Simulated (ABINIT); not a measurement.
ZrO2 (Fm-3m): refractive index against wavelength

The refractive index of ZrO2 (Fm-3m) below the direct gap (3.82 eV on the mesh) is read from one computed spectrum, n = √(Re ε).

The structure is cubic, space group Fm-3m (No. 225). Conventional cell: a = 5.070 Å, b = 5.070 Å, c = 5.070 Å, α = 90.00°, β = 90.00°, γ = 90.00°. Zr on site a is surrounded by 8 O at 2.20 Å. O on site c has 4 Zr at 2.20 Å as nearest neighbours.

Method: ABINIT 10.8.3, LDA, independent particles, k-mesh 11×11×11, Lorentzian half width 0.04 eV.

Launch of the response step: `optic optic.abi`. The run took 52 s, its band step included, on 4 threads of Arm Neoverse V2 (shared host).

| wavelength (nm) | photon energy E (eV) | n |
| --- | --- | --- |
| 1550 | 0.800 | 2.4349 |
| 1310 | 0.946 | 2.4403 |
| 1064 | 1.165 | 2.4501 |
| 850 | 1.459 | 2.4670 |
| 700 | 1.771 | 2.4904 |
| 633 | 1.959 | 2.5076 |
| 532 | 2.331 | ? |

In the single-oscillator model n² − 1 = E₀E_d/(E₀² − E²), so 1/(n² − 1) = E₀/E_d − E²/(E₀E_d) is linear in E².

Working, on the rows shown:

| x = E² (eV²) | y = 1/(n² − 1) |
| --- | --- |
| 0.639837 | 0.202892 |
| 0.895757 | 0.201814 |
| 1.35784 | 0.19988 |
| 2.12762 | 0.196615 |
| 3.13716 | 0.19223 |
| 3.83641 | 0.189105 |

Means: x̄ = 1.9991, ȳ = 0.19709. Σ(x − x̄)(y − ȳ) = -0.03515, Σ(x − x̄)² = 8.164. Slope = -0.03515 / 8.164 = -0.004306; intercept = ȳ − slope · x̄ = 0.2057. Turned back into n, the line misses the rows shown by at most 0.00041.

Problem. Fill in the last column of the withheld row.

Solution. At x = 5.4314 the line gives y = 0.18231, that is 2.5466. The run gave 2.5500, so the extrapolation is off by 0.0034, 3 % of the range in the table.

Refitted with all rows, the slope is -0.004398 and the intercept 0.20585. These give E₀ = √(intercept/−slope) = 6.84 eV and E_d = E₀/intercept = 33.2 eV; E₀ is 1.8 times the direct gap. The electronic limit at long wavelengths, without lattice vibrations, is n = √(1 + 1/intercept) = 2.420. The cell comes from an older database entry, whose edges can be off by a per cent or so. Excitons are left out and so are local fields; LDA gaps are as a rule too small. The values come from a sum over the points of one k-mesh and carry its error, which grows as the direct gap shrinks. Spin-orbit coupling is left out.
